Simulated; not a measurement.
## Charge state 0 of O_i (6-fold void) in In6TeO12 (R-3)

How does the lattice of In6TeO12 (R-3) respond to O_i (6-fold void) at charge 0, and which states lie at the filling edge? The model is a cell of 57 host atoms with 1 O put in.

Program: an electronic-structure code. Level of theory: plane-wave PAW DFT, LDA; relaxation and single points of a defect supercell. Results are calculated unless marked as measured.

### 1. The structure

The cell holds 58 atoms: 18 In, 3 Te and 37 O. Cell: a = 9.389 Å, b = 9.389 Å, c = 8.938 Å, α = 90.0°, β = 90.0°, γ = 120.0°. It derives from In6TeO12 (space group R-3). Nearest the centre at fractional (0.000, 1.000, 0.500): O58 at 0.00 Å, O39 at 2.18 Å, O49 at 2.18 Å, O40 at 2.18 Å, O36 at 2.18 Å, O55 at 2.18 Å, O33 at 2.18 Å, In13 at 2.56 Å.

Known beforehand: the electronic dielectric constant, (4.84, 4.84, 4.75), and the static one, (15.58, 15.58, 14.15), computed on the host (DFPT, LDA).

The cell's shortest repeat is 8.9 Å.

Spin is on, and the cell's moment is fixed at 2 μB.

### 2. Geometry, LDA

Each atom starts 0.05 Å or so off its site in a random direction: a symmetric start keeps its symmetry, and would miss off-centre moves and Jahn–Teller distortions. Forces are taken at the zone centre alone. The moment is locked at 2 μB to get this spin state; other moments, where tried, are runs of their own.

Input file q0_M2.relax/input.yaml:

```yaml
crystal:
  lattice:
    - [9.38912535, 0.0, 0.0]
    - [-4.69456267, 8.13122107, 0.0]
    - [0.0, 0.0, 8.93815387]
  atoms:
    - { symbol: In, position: [0.08186484, 0.45211137, 0.31128852] }
    - { symbol: In, position: [0.41519817, 0.11877803, 0.97795518] }
    - { symbol: In, position: [0.7485315, 0.7854447, 0.64462185] }
    - { symbol: In, position: [0.2514685, 0.2145553, 0.35537815] }
    - { symbol: In, position: [0.58480183, 0.88122197, 0.02204482] }
    - { symbol: In, position: [0.91813516, 0.54788863, 0.68871148] }
    - { symbol: In, position: [0.29642014, 0.41519817, 0.02204482] }
    - { symbol: In, position: [0.62975347, 0.08186484, 0.68871148] }
    - { symbol: In, position: [0.9630868, 0.7485315, 0.35537815] }
    - { symbol: In, position: [0.0369132, 0.2514685, 0.64462185] }
    - { symbol: In, position: [0.37024653, 0.91813516, 0.31128852] }
    - { symbol: In, position: [0.70357986, 0.58480183, 0.97795518] }
    - { symbol: In, position: [0.2145553, 0.9630868, 0.64462185] }
    - { symbol: In, position: [0.54788863, 0.62975347, 0.31128852] }
    - { symbol: In, position: [0.88122197, 0.29642014, 0.97795518] }
    - { symbol: In, position: [0.11877803, 0.70357986, 0.02204482] }
    - { symbol: In, position: [0.45211137, 0.37024653, 0.68871148] }
    - { symbol: In, position: [0.7854447, 0.0369132, 0.35537815] }
    - { symbol: Te, position: [0.0, 0.0, 0.0] }
    - { symbol: Te, position: [0.33333333, 0.66666667, 0.66666667] }
    - { symbol: Te, position: [0.66666667, 0.33333333, 0.33333333] }
    - { symbol: O, position: [0.30300262, 0.47972085, 0.78256286] }
    - { symbol: O, position: [0.63633595, 0.14638752, 0.44922953] }
    - { symbol: O, position: [0.96966929, 0.81305419, 0.1158962] }
    - { symbol: O, position: [0.14638752, 0.51005157, 0.55077047] }
    - { symbol: O, position: [0.47972085, 0.17671823, 0.21743714] }
    - { symbol: O, position: [0.81305419, 0.8433849, 0.8841038] }
    - { symbol: O, position: [0.17671823, 0.69699738, 0.78256286] }
    - { symbol: O, position: [0.51005157, 0.36366405, 0.44922953] }
    - { symbol: O, position: [0.8433849, 0.03033071, 0.1158962] }
    - { symbol: O, position: [0.31028737, 0.44558428, 0.27001984] }
    - { symbol: O, position: [0.6436207, 0.11225095, 0.93668651] }
    - { symbol: O, position: [0.97695404, 0.77891761, 0.60335318] }
    - { symbol: O, position: [0.11225095, 0.46863024, 0.06331349] }
    - { symbol: O, position: [0.44558428, 0.13529691, 0.72998016] }
    - { symbol: O, position: [0.77891761, 0.80196357, 0.39664682] }
    - { symbol: O, position: [0.13529691, 0.68971263, 0.27001984] }
    - { symbol: O, position: [0.46863024, 0.3563793, 0.93668651] }
    - { symbol: O, position: [0.80196357, 0.02304596, 0.60335318] }
    - { symbol: O, position: [0.22108239, 0.19803643, 0.60335318] }
    - { symbol: O, position: [0.55441572, 0.86470309, 0.27001984] }
    - { symbol: O, position: [0.88774905, 0.53136976, 0.93668651] }
    - { symbol: O, position: [0.18694581, 0.1566151, 0.1158962] }
    - { symbol: O, position: [0.52027915, 0.82328177, 0.78256286] }
    - { symbol: O, position: [0.85361248, 0.48994843, 0.44922953] }
    - { symbol: O, position: [0.1566151, 0.96966929, 0.8841038] }
    - { symbol: O, position: [0.48994843, 0.63633595, 0.55077047] }
    - { symbol: O, position: [0.82328177, 0.30300262, 0.21743714] }
    - { symbol: O, position: [0.19803643, 0.97695404, 0.39664682] }
    - { symbol: O, position: [0.53136976, 0.6436207, 0.06331349] }
    - { symbol: O, position: [0.86470309, 0.31028737, 0.72998016] }
    - { symbol: O, position: [0.03033071, 0.18694581, 0.8841038] }
    - { symbol: O, position: [0.36366405, 0.85361248, 0.55077047] }
    - { symbol: O, position: [0.69699738, 0.52027915, 0.21743714] }
    - { symbol: O, position: [0.02304596, 0.22108239, 0.39664682] }
    - { symbol: O, position: [0.3563793, 0.88774905, 0.06331349] }
    - { symbol: O, position: [0.68971263, 0.55441572, 0.72998016] }
    - { symbol: O, position: [0.0, 1.0, 0.5] }
  host:
    repeats: [1, 1, 1]
    atoms:
      - { symbol: In, position: [0.08186484, 0.45211137, 0.31128852] }
      - { symbol: In, position: [0.41519817, 0.11877803, 0.97795518] }
      # ... 55 more atoms of the perfect host
basis:
  ecutwfc: 420
  xc_grid: 2
hamiltonian:
  xc: lda
kpoints:
  mp_grid: { grid: [1, 1, 1] }
magnetization:
  spin_polarized: true
  initial_magnetization: 2
  spin_locking: { lock_magnetization: hard }
scf:
  occupations: { method: fixed }
  max_iter: 80
output:
  forces: true
  charged_corrections:
    epsilon: [4.84, 4.84, 4.75]
    static_epsilon: [15.58, 15.58, 14.15]
    defect_position: [0.0, 1.0, 0.5]
relax:
  f_tol: 0.02
  max_steps: 80
  random_displacement: { amplitude: 0.05, seed: 9545 }
checkpoint:
  write: "../q0_M2.relax.run"
  compress: false
  write_wavefunctions: true
  write_every: 100000
```

Started as:

```sh
> dft run input.yaml --threads 4 --pin off --max-ram 6594MiB --backend cpu --events-out ev --progress --plain --runs-dir out
```

Numbers of over 12 decimals in the logs are rounded to 6 here.

Log:

```text
[... repeated set-up lines and file paths are left out, and long positions are rounded to six places ...]
Engine: dft, aarch64-unknown-linux-gnu
Pseudopotentials: kind: paw
Pseudopotential: In, paw, valence charge 13, recommended cutoff 420 eV (normal), In.paw
Pseudopotential: Te, paw, valence charge 16, recommended cutoff 420 eV (normal), Te.paw
Pseudopotential: O, paw, valence charge 6, recommended cutoff 420 eV (normal), O.paw
Functional definition: SPW92
  exchange = slater_x
  correlation = pw_c
Crystal: 58 atoms, lattice volume = 682.384 Å³
Basis set: ecut = 420 eV, 13385 PW (Γ), exchange–correlation on 128×128×120 points (8 copies of the dense FFT grid, shifted against one another)
Bands: 311, of which v1, the nominal top of the filled ones, is band 252 counted from 1 (251 counted from 0)
Symmetry: 1 space group operations
k-points: 1
Non-local potential: In, projectors of the file, l = 0: 2, l = 1: 2, l = 2: 2, l = 3: 2
Non-local potential: Te, projectors of the file, l = 0: 2, l = 1: 2, l = 2: 2, l = 3: 2
Non-local potential: O, projectors of the file, l = 0: 2, l = 1: 2, l = 2: 1
PAW form: soft (Blöchl's): semilocal exchange-correlation on the pseudo side does not see the compensation charge
PAW frozen core: In, regenerated for the run's functional, and the local potential with it (the file was generated under x = pbe(κ = 0.804, μ = 0.219515), c = pbe(β = 0.066725))
PAW frozen core: Te, regenerated for the run's functional, and the local potential with it (the file was generated under x = pbe(κ = 0.804, μ = 0.219515), c = pbe(β = 0.066725))
PAW frozen core: O, regenerated for the run's functional, and the local potential with it (the file was generated under x = pbe(κ = 0.804, μ = 0.219515), c = pbe(β = 0.066725))
PAW one-centre angular grid: In, 590 points (default); XC on 64 Gauss nodes
PAW one-centre angular grid: Te, 590 points (default); XC on 64 Gauss nodes
PAW one-centre angular grid: O, 110 points (default); XC on 64 Gauss nodes
Initial density: superposition of atomic densities (chi_scale 0.1, normalization cell, long waves kept (reshape's long-wave potential 0.29 eV rms))
Starting moments: Σ|m| = 2 μB on 58 of 58 sites
Initial wavefunctions: pseudopotential atomic-orbital guess
Functional: x = slater, c = lda
SCF iter   1: F=—  HF=-139258.701435 eV  |F-HF|=—  |Δ(HF+E_count)|=         —  Δρ=5.68e-2 (↑3.95e-2 ↓5.68e-2)  dr2=7.81e1  dr2_m=1.92e0  M=2.000 μB ∫|m|=2.109 μB  β_m=0.30  ethr=3.10e-3  ⟨swp⟩=5.0  Hψ=2008  notcnv=0  defer=112
preconditioner: auto → Resta (q_TF=auto, 2.594 Å⁻¹)  ε∞=4.4  [insulator: Δε(μ)=0.162 eV  Ē_g=16.786 eV  n_scr=198 (ndim 8)  ℏωp=30.9 eV  f_vac=0.000  ε∞_Penn≈4.4]
spin=Collinear: Resta preconditioning applied to the charge; magnetization (m = ρ↑ − ρ↓) channel mixes plain (no charge-response kernel on spin).
SCF iter   2: F=—  HF=-139250.891489 eV  |F-HF|=—  |Δ(HF+E_count)|=    7.81e0  Δρ=3.44e-2 (↑3.44e-2 ↓3.34e-2)  dr2=3.51e1  dr2_m=2.01e-1  M=2.000 μB ∫|m|=2.070 μB  β_m=0.32  ethr=3.10e-3  ⟨swp⟩=2.5  Hψ=1160  notcnv=0  defer=110
SCF iter   3: F=—  HF=-139246.441348 eV  |F-HF|=—  |Δ(HF+E_count)|=    4.45e0  Δρ=2.60e-2 (↑1.88e-2 ↓2.60e-2)  dr2=9.55e0  dr2_m=8.67e-1  M=2.000 μB ∫|m|=2.048 μB  β_m=0.42  ethr=3.10e-3  ⟨swp⟩=2.5  Hψ=1086  notcnv=0  defer=112
SCF iter   4: F=—  HF=-139244.530208 eV  |F-HF|=—  |Δ(HF+E_count)|=    1.91e0  Δρ=2.81e-2 (↑8.61e-3 ↓2.81e-2)  dr2=9.10e0  dr2_m=1.34e0  M=2.000 μB ∫|m|=3.556 μB  β_m=0.43  ethr=1.89e-3  ⟨swp⟩=2.5  Hψ=1089  notcnv=0  defer=111
SCF iter   5: F=—  HF=-139243.796630 eV  |F-HF|=—  |Δ(HF+E_count)|=   7.34e-1  Δρ=5.86e-3 (↑3.03e-3 ↓5.86e-3)  dr2=3.34e-1  dr2_m=3.83e-2  M=2.000 μB ∫|m|=2.182 μB  β_m=0.44  ethr=1.81e-3  ⟨swp⟩=2.0  Hψ=724  notcnv=0  defer=113
SCF iter   6: F=—  HF=-139243.732449 eV  |F-HF|=—  |Δ(HF+E_count)|=   6.42e-2  Δρ=3.18e-3 (↑1.95e-3 ↓3.18e-3)  dr2=7.31e-2  dr2_m=1.29e-2  M=2.000 μB ∫|m|=2.163 μB  β_m=0.59  ethr=6.62e-5  ⟨swp⟩=2.0  Hψ=920  notcnv=0  defer=114
SCF iter   7: F=—  HF=-139243.730212 eV  |F-HF|=—  |Δ(HF+E_count)|=   2.24e-3  Δρ=1.93e-3 (↑1.02e-3 ↓1.93e-3)  dr2=3.62e-2  dr2_m=5.01e-3  M=2.000 μB ∫|m|=2.149 μB  β_m=0.62  ethr=1.45e-5  ⟨swp⟩=2.0  Hψ=988  notcnv=0  defer=114
SCF iter   8: F=—  HF=-139243.727835 eV  |F-HF|=—  |Δ(HF+E_count)|=   2.38e-3  Δρ=1.04e-3 (↑2.99e-4 ↓1.04e-3)  dr2=1.12e-2  dr2_m=1.88e-3  M=2.000 μB ∫|m|=2.140 μB  β_m=0.64  ethr=7.19e-6  ⟨swp⟩=2.0  Hψ=967  notcnv=0  defer=114
SCF iter   9: F=—  HF=-139243.727231 eV  |F-HF|=—  |Δ(HF+E_count)|=   6.04e-4  Δρ=6.40e-4 (↑1.24e-4 ↓6.40e-4)  dr2=5.27e-3  dr2_m=6.66e-4  M=2.000 μB ∫|m|=2.136 μB  β_m=0.65  ethr=2.23e-6  ⟨swp⟩=2.0  Hψ=808  notcnv=0  defer=112
SCF iter  10: F=—  HF=-139243.727565 eV  |F-HF|=—  |Δ(HF+E_count)|=   3.35e-4  Δρ=3.30e-4 (↑7.78e-5 ↓3.30e-4)  dr2=1.77e-3  dr2_m=1.65e-4  M=2.000 μB ∫|m|=2.135 μB  β_m=0.67  ethr=1.05e-6  ⟨swp⟩=2.0  Hψ=805  notcnv=0  defer=109
SCF iter  11: F=—  HF=-139243.727324 eV  |F-HF|=—  |Δ(HF+E_count)|=   2.42e-4  Δρ=1.61e-4 (↑4.05e-5 ↓1.61e-4)  dr2=3.32e-4  dr2_m=4.20e-5  M=2.000 μB ∫|m|=2.134 μB  β_m=0.66  ethr=3.52e-7  ⟨swp⟩=2.0  Hψ=786  notcnv=0  defer=109
SCF iter  12: F=—  HF=-139243.727278 eV  |F-HF|=—  |Δ(HF+E_count)|=   4.58e-5  Δρ=7.35e-5 (↑2.40e-5 ↓7.35e-5)  dr2=7.00e-5  dr2_m=8.31e-6  M=2.000 μB ∫|m|=2.134 μB  β_m=0.66  ethr=6.58e-8  ⟨swp⟩=2.0  Hψ=820  notcnv=0  defer=110
SCF iter  13: F=-139243.727264 eV  HF=-139243.727266 eV  |F-HF|=1.37e-6  |Δ(HF+E_count)|=   1.23e-5  Δρ=1.42e-5 (↑9.47e-6 ↓1.42e-5)  dr2=2.47e-6  dr2_m=2.39e-7  M=2.000 μB ∫|m|=2.133 μB  ethr=1.98e-9  ⟨swp⟩=2.0  Hψ=2055  notcnv=0
SCF 1 converged in 13 iterations: F = -139243.727264 eV  dr2 = 2.47e-6
  greatest PAW one-centre occupation: 1.000 electrons in one spin orbital (limit 2), on the Te atom at site 20 (counted from 0), in its partial waves of l = 2
relax step   1: F+E_penalty+E_count = -139243.72726436 eV  Δ(F+E_penalty+E_count) = +0.000e0 eV  max|allowed force component| = 2.027e0 eV/Å  Δτ_max = 0.0000 Å  (13 SCF iters, dr2 threshold 1.00e-5 eV, accepted)
[... the SCF cycles and remarks between the steps are left out from here to the last step ...]
relax step   2: F+E_penalty+E_count = -139244.99972298 eV  Δ(F+E_penalty+E_count) = -1.272e0 eV  max|allowed force component| = 9.259e-1 eV/Å  Δτ_max = 0.1421 Å  (7 SCF iters, dr2 threshold 1.00e-4 eV, accepted)
relax step   3: F+E_penalty+E_count = -139245.31077126 eV  Δ(F+E_penalty+E_count) = -3.110e-1 eV  max|allowed force component| = 3.193e-1 eV/Å  Δτ_max = 0.2000 Å  (7 SCF iters, dr2 threshold 5.36e-5 eV, accepted)
relax step   4: F+E_penalty+E_count = -139245.45629115 eV  Δ(F+E_penalty+E_count) = -1.455e-1 eV  max|allowed force component| = 5.645e-1 eV/Å  Δτ_max = 0.2000 Å  (8 SCF iters, dr2 threshold 1.21e-5 eV, accepted)
relax step   5: F+E_penalty+E_count = -139245.58183990 eV  Δ(F+E_penalty+E_count) = -1.255e-1 eV  max|allowed force component| = 5.081e-1 eV/Å  Δτ_max = 0.1967 Å  (7 SCF iters, dr2 threshold 3.79e-5 eV, accepted)
relax step   6: F+E_penalty+E_count = -139245.69425896 eV  Δ(F+E_penalty+E_count) = -1.124e-1 eV  max|allowed force component| = 3.098e-1 eV/Å  Δτ_max = 0.2000 Å  (6 SCF iters, dr2 threshold 1.00e-4 eV, accepted)
relax step   7: F+E_penalty+E_count = -139245.74360272 eV  Δ(F+E_penalty+E_count) = -4.934e-2 eV  max|allowed force component| = 6.759e-2 eV/Å  Δτ_max = 0.2000 Å  (7 SCF iters, dr2 threshold 3.57e-5 eV, accepted)
relax step   8: F+E_penalty+E_count = -139245.74728798 eV  Δ(F+E_penalty+E_count) = -3.685e-3 eV  max|allowed force component| = 3.460e-2 eV/Å  Δτ_max = 0.0155 Å  (8 SCF iters, accepted)
SCF iter   1: F=—  HF=-139245.746829 eV  |F-HF|=—  |Δ(HF+E_count)|=         —  Δρ=1.88e-4 (↑1.35e-4 ↓1.88e-4)  dr2=3.22e-4  dr2_m=3.72e-5  M=2.000 μB ∫|m|=2.157 μB  β_m=0.30  ethr=4.42e-7  ⟨swp⟩=4.0  Hψ=1364  notcnv=0  defer=114
SCF iter   2: F=—  HF=-139245.746773 eV  |F-HF|=—  |Δ(HF+E_count)|=   5.60e-5  Δρ=1.19e-4 (↑8.93e-5 ↓1.19e-4)  dr2=1.12e-4  dr2_m=1.73e-5  M=2.000 μB ∫|m|=2.157 μB  β_m=0.50  ethr=6.38e-8  ⟨swp⟩=2.0  Hψ=695  notcnv=0  defer=107
SCF iter   3: F=—  HF=-139245.746739 eV  |F-HF|=—  |Δ(HF+E_count)|=   3.47e-5  Δρ=5.08e-5 (↑2.65e-5 ↓5.08e-5)  dr2=2.78e-5  dr2_m=3.13e-6  M=2.000 μB ∫|m|=2.157 μB  β_m=0.47  ethr=2.21e-8  ⟨swp⟩=2.0  Hψ=949  notcnv=0  defer=107
SCF iter   4: F=—  HF=-139245.747555 eV  |F-HF|=—  |Δ(HF+E_count)|=   8.17e-4  Δρ=1.15e-5 (↑1.06e-5 ↓1.15e-5)  dr2=2.24e-6  dr2_m=2.47e-7  M=2.000 μB ∫|m|=2.157 μB  β_m=0.61  ethr=5.51e-9  ⟨swp⟩=2.0  Hψ=949  notcnv=0  defer=107
SCF iter   5: F=—  HF=-139245.747555 eV  |F-HF|=—  |Δ(HF+E_count)|=   1.22e-7  Δρ=5.34e-6 (↑4.77e-6 ↓5.34e-6)  dr2=7.62e-7  dr2_m=1.08e-8  M=2.000 μB ∫|m|=2.157 μB  β_m=0.57  ethr=4.45e-10  ⟨swp⟩=2.0  Hψ=989  notcnv=0  defer=107
SCF iter   6: F=-139245.747555 eV  HF=-139245.747555 eV  |F-HF|=1.69e-8  |Δ(HF+E_count)|=   1.54e-7  Δρ=1.47e-6 (↑1.17e-6 ↓1.47e-6)  dr2=4.40e-8  dr2_m=1.59e-9  M=2.000 μB ∫|m|=2.157 μB  ethr=1.98e-11  ⟨swp⟩=2.5  Hψ=2035  notcnv=0
SCF 9 converged in 6 iterations: F = -139245.747555 eV  dr2 = 4.40e-8
relax step   9: F+E_penalty+E_count = -139245.74755513 eV  Δ(F+E_penalty+E_count) = -2.671e-4 eV  max|allowed force component| = 5.333e-3 eV/Å  Δτ_max = 0.0023 Å  (6 SCF iters, accepted)
NSCF: frozen V_eff on 1 k-points
the band table was solved once a step of the walk had ended and its energy, with any forces and stress, was formed, with the checks that follow a solve (2484 applications of the Hamiltonian). They found nothing against the state; [...]
SCF converged after 6 iterations
Stability checked in part: among states of this total moment the steps that led to this state did not find it unstable. No probe was made; neither looks for a lower state of another moment (fixed_total_moment; see scf.lower_state_search)
Magnetization: 2.0000 μB (253.0000 up, 251.0000 down)
Absolute magnetization: 2.1602 μB (∫|ρ↑−ρ↓|, with the PAW one-centre terms)
Spin contamination: 0.0081 ħ² per cell (⟨S²⟩ above its minimum at these occupations)
Per-site moments (μB) at R_I (Å): [(0.00545923, 0.841540), (0.000110366, 0.852951), (0.000194667, 0.849254), [... 55 left out ...]
Free energy (F): -139245.747555 eV
Harris-Foulkes:  -139245.747555 eV  (|F-HF|=1.69e-8)
Internal energy: -139245.747555 eV  (E = F + TS)
E sigma→0 (E₀):  -139245.747555 eV
Fermi energy:    9.446952 (↑ 9.357261, ↓ 9.446952) eV
--- Per-component energies (eV) ---
  E_band       = -386.059592
  E_kinetic    = 11471.112047
  E_local      = -31903.809305  (includes V_loc(G=0)·N_el)
  E_nonlocal   = 7685.868771
  E_hartree    = 13046.249794
  E_xc         = -6870.984225
  E_vxc        = -5559.391952  (∫ρ·V_xc dr)
  E_paw        = -91387.317083  (= ΣΔE_a)
  E_vpaw       = -8172.431554  (= ΣTr[D̂ρ^β])
  E_aug_tail   = 0.092068  (compensation charges beyond the density's cutoff)
  E_ewald      = -41297.703356
  E_core_change = 10.743734  (= ΣΔE_core)
  E_smearing   = -0.000000  (= −TS)
  E_closure    = -0.000000  (closes the sum)
  Σ components = -139245.747555   (vs F -139245.747555, Δ=0.00e0)
--- Forces (eV/Å), atoms counted from 1 ---
  atom   1  In    -0.00130320     0.00132115     0.00033596
  atom   2  In     0.00042139     0.00164629    -0.00082625
  atom   3  In     0.00097726     0.00254280     0.00099375
  [... 9 atoms left out ...]
  atom  13  In    -0.00198952    -0.00041293     0.00172977
  [... 4 atoms left out ...]
  atom  18  In     0.00092435    -0.00100954     0.00144096
  [... 14 atoms left out ...]
  atom  33  O     -0.00015364    -0.00038590    -0.00051845
  [... 2 atoms left out ...]
  atom  36  O      0.00353372     0.00307982     0.00017716
  [... 2 atoms left out ...]
  atom  39  O      0.00004968     0.00077321    -0.00101403
  atom  40  O      0.00006916     0.00020659    -0.00089025
  [... 8 atoms left out ...]
  atom  49  O     -0.00533284     0.00144905    -0.00081635
  [... 5 atoms left out ...]
  atom  55  O      0.00136686    -0.00497998    -0.00061310
  [... 2 atoms left out ...]
  atom  58  O      0.00032664     0.00010976    -0.00065956
  max |Σ_I F_I| component: 5.17e-5 eV/Å
--- Band table (eV) ---
  k-point 0 ↑: bands = ["-28.0926", "-28.0926", "-28.0325", "-28.0324", [... 303 left out ...] "19.9694", "19.9696", "20.1499", "20.1499"]
  k-point 0 ↓: bands = ["-28.0926", "-28.0926", "-28.0326", "-28.0325", [... 303 left out ...] "19.9891", "19.9892", "20.1559", "20.1560"]
--- Relaxed structure (9 steps of the walk, 9 accepted, 0 SCFs on fresh bases) ---
  F+E_penalty+E_count = -139245.74755513 eV   max|allowed force component| = 5.333e-3 eV/Å
  atoms:
    - { symbol: In, position: [0.080949, 0.461688, 0.310646] }
    - { symbol: In, position: [0.418263, 0.118941, 0.978736] }
    - { symbol: In, position: [0.746890, 0.784015, 0.652179] }
    [... 9 atoms left out ...]
    - { symbol: In, position: [0.216326, 0.961116, 0.652189] }
    [... 4 atoms left out ...]
    - { symbol: In, position: [0.788401, 0.034937, 0.360073] }
    [... 14 atoms left out ...]
    - { symbol: O, position: [0.979472, 0.778789, 0.606127] }
    [... 2 atoms left out ...]
    - { symbol: O, position: [0.759746, 0.774891, 0.409960] }
    [... 2 atoms left out ...]
    - { symbol: O, position: [0.801401, 0.020867, 0.606128] }
    - { symbol: O, position: [0.221563, 0.198929, 0.606129] }
    [... 8 atoms left out ...]
    - { symbol: O, position: [0.225469, 0.983101, 0.409983] }
    [... 5 atoms left out ...]
    - { symbol: O, position: [0.017245, 0.240624, 0.409986] }
    [... 2 atoms left out ...]
    - { symbol: O, position: [0.000812, 0.999556, 0.384615] }
```

Elapsed: 76 s, on 4 threads of Arm Neoverse V2, shared host; peak memory 1.5 GiB.

The steps of the relaxation:

```
step  energy less that of the first step (eV)  largest force component (eV/Å)
   1                                   0.0000                          2.0268
   2                                  -1.2725                          0.9259
   3                                  -1.5835                          0.3193
   4                                  -1.7290                          0.5645
   5                                  -1.8546                          0.5081
   6                                  -1.9670                          0.3098
   7                                  -2.0163                          0.0676
   8                                  -2.0200                          0.0346
   9                                  -2.0203                          0.0053
```

The atoms that moved most (Å, from the sites as typed, ahead of the random displacement, the mean shift of all atoms taken out):

```
atom      dx      dy      dz  length
 O58   0.000   0.000  -1.032   1.032
 O55  -0.156   0.163   0.118   0.255
 O49   0.219   0.054   0.118   0.254
 O36  -0.063  -0.216   0.118   0.254
 O25  -0.104   0.091   0.026   0.140
 O47  -0.027  -0.135   0.026   0.140
 O53   0.130   0.044   0.026   0.140
 O22  -0.107  -0.043   0.006   0.116
```

The largest force component ends at 0.0053 eV/Å, within the tolerance of 0.02 eV/Å. The energy fell by 2.02 eV, counted from the randomly displaced start.

Neighbours of O58 at the end:

```
atom  distance (Å)
 In9         2.191
In18         2.191
 In4         2.191
 O55         2.202
 O36         2.202
 O49         2.202
 O39         2.800
 O40         2.800
 O33         2.800
```

[end of part 1 of 3]

[Logs are printed without paths, hosts, clocks, repeated set-up lines and the standing remarks that a program may print on its own settings, such as how far it seeks lower states.]

[Hosts, paths, dates, database ids (printed as entryN), source tags and the programs' standing remarks are cut or masked in the printed files.]

[A defect's name tells the site on which it was built; relaxed atoms can leave that site.]

[For some hosts the program warned that the k-mesh of the response run may be too coarse for force constants and the static dielectric constant; such warnings are not shown here.]
